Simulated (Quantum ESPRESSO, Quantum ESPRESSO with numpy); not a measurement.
# MgS: |S| of electrons against n = N_ionised, fitted and tested on a withheld row

System: MgS, 1 Mg and 1 S in the cell, space group F-43m. Cell as run: a = 3.994, b = 3.994, c = 3.994 Å, angles 60.0, 60.0, 60.0°, 2 atoms. From the study “MgS: polar coupling, polarons and model mobilities”.

Method: DFT PBEsol, scalar-relativistic, plane waves, GBRV ultrasoft pseudopotentials (Quantum ESPRESSO 7.5). Settings shared by all rows: cutoff 45 Ry, fixed occupations. The continuum model cannot tell whether a carrier traps itself on a few atoms, as holes do in many halides and oxides. Two models stand side by side: the polaron model dresses the carrier and counts polar modes alone, while the relaxation-time model keeps the bare mass and adds acoustic and impurity scattering, so their mobilities need not agree. Hellwarth's formula also reads low where kT is well under the phonon energy, by about 3kT/2ħω. These are closed-form models on parabolic, isotropic bands, good for trends.

Parabolic valleys; elastic rates added, polar scattering with in-scattering (Rode's ladder).

The table, with one value held back:

```
n = N_ionised (cm⁻³)  |S| of electrons (μV/K)
            1.000e15                      858
            1.000e16                      662
            1.000e17                        ?
            1.000e18                      295
            1.000e19                      136
            1.000e20                       42
```

What |S| of electrons should the row at n = N_ionised = 1.000e17 cm⁻³ hold? Fit a suitable law to the other rows.

**Law.** For a non-degenerate semiconductor the Seebeck coefficient moves by (k/e) ln 10 = 198 μV/K for each decade of carriers, a straight line in log10 n. Only rows with |S| over 200 μV/K (a picked bound, near the onset of degeneracy) and past any maximum of |S| are used. In symbols, S = c0 + c1 log10 n, with |S| of electrons in μV/K.

**Fit.** Least squares on 3 rows: the means are 16.3333 for log10 n and 605 for the value; the sums about the means are Sxx = 4.66667 and Sxy = -873. So c1 = Sxy/Sxx = -187.07 and c0 = 605 − c1 × 16.3333 = 3660.5.

```
n = N_ionised (cm⁻³)  log10 n  computed    fit  computed − fit
            1.000e15       15       858  854.5             3.5
            1.000e16       16       662  667.4            -5.4
            1.000e18       18       295  293.2             1.8
```

The slope is -187 μV/K a decade, 94 % of the non-degenerate 198.

**Prediction.** At n = N_ionised = 1.000e17 cm⁻³, log10 n = 17, so the law predicts 480.3 μV/K. The computed value is 474 μV/K, 6.3 below the prediction (1.3 % of it). The row lies between fitted rows, so this is an interpolation.

Measured cost of this study's runs, whether or not they are used above (PBEsol, MgS, 2 atoms, cutoff 45 Ry), on shared hosts:

| program | run | k-mesh | dense mesh | hardware | runs | wall time |
| --- | --- | --- | --- | --- | --- | --- |
| Quantum ESPRESSO's pw.x | SCF | 6×6×6 | – | 4 MPI ranks of Arm Neoverse V2 | 6 | 2.3 to 3.7 s each |
| Quantum ESPRESSO's pw.x | cell relaxation | 6×6×6 | – | 4 MPI ranks of Arm Neoverse V2 | 1 | 10 s |
| Quantum ESPRESSO's pw.x | states at fixed density | 20×20×20 | 20×20×20 | 4 MPI ranks of Arm Neoverse V2 | 1 | 18 s |
| Quantum ESPRESSO's pw.x | bands at fixed density | – | – | 4 MPI ranks of Arm Neoverse V2 | 8 | 1.3 to 15 s each |
| Quantum ESPRESSO's pw.x | relaxation of atoms | 6×6×6 | – | 4 MPI ranks of Arm Neoverse V2 | 2 | 11 to 15 s each |
| Quantum ESPRESSO's ph.x | phonons by linear response | 6×6×6 | – | 4 MPI ranks of Arm Neoverse V2 | 1 | 37 s |
| Quantum ESPRESSO's dynmat.x | zone-centre modes, IR and Raman | 6×6×6 | – | 1 thread of Arm Neoverse V2 | 2 | 0.46 to 0.47 s each |

Each time is that of one step. Some steps read the files of earlier runs, which need not all be listed here.

[Launcher and loader lines and one remark on files are left out of these logs.]

[Logs are printed without paths, hosts, clocks, repeated set-up lines and the standing remarks that a program may print on its own settings, such as how far it seeks lower states.]

[Hosts, paths, dates, database ids (printed as entryN), source tags and the programs' standing remarks are cut or masked in the printed files.]
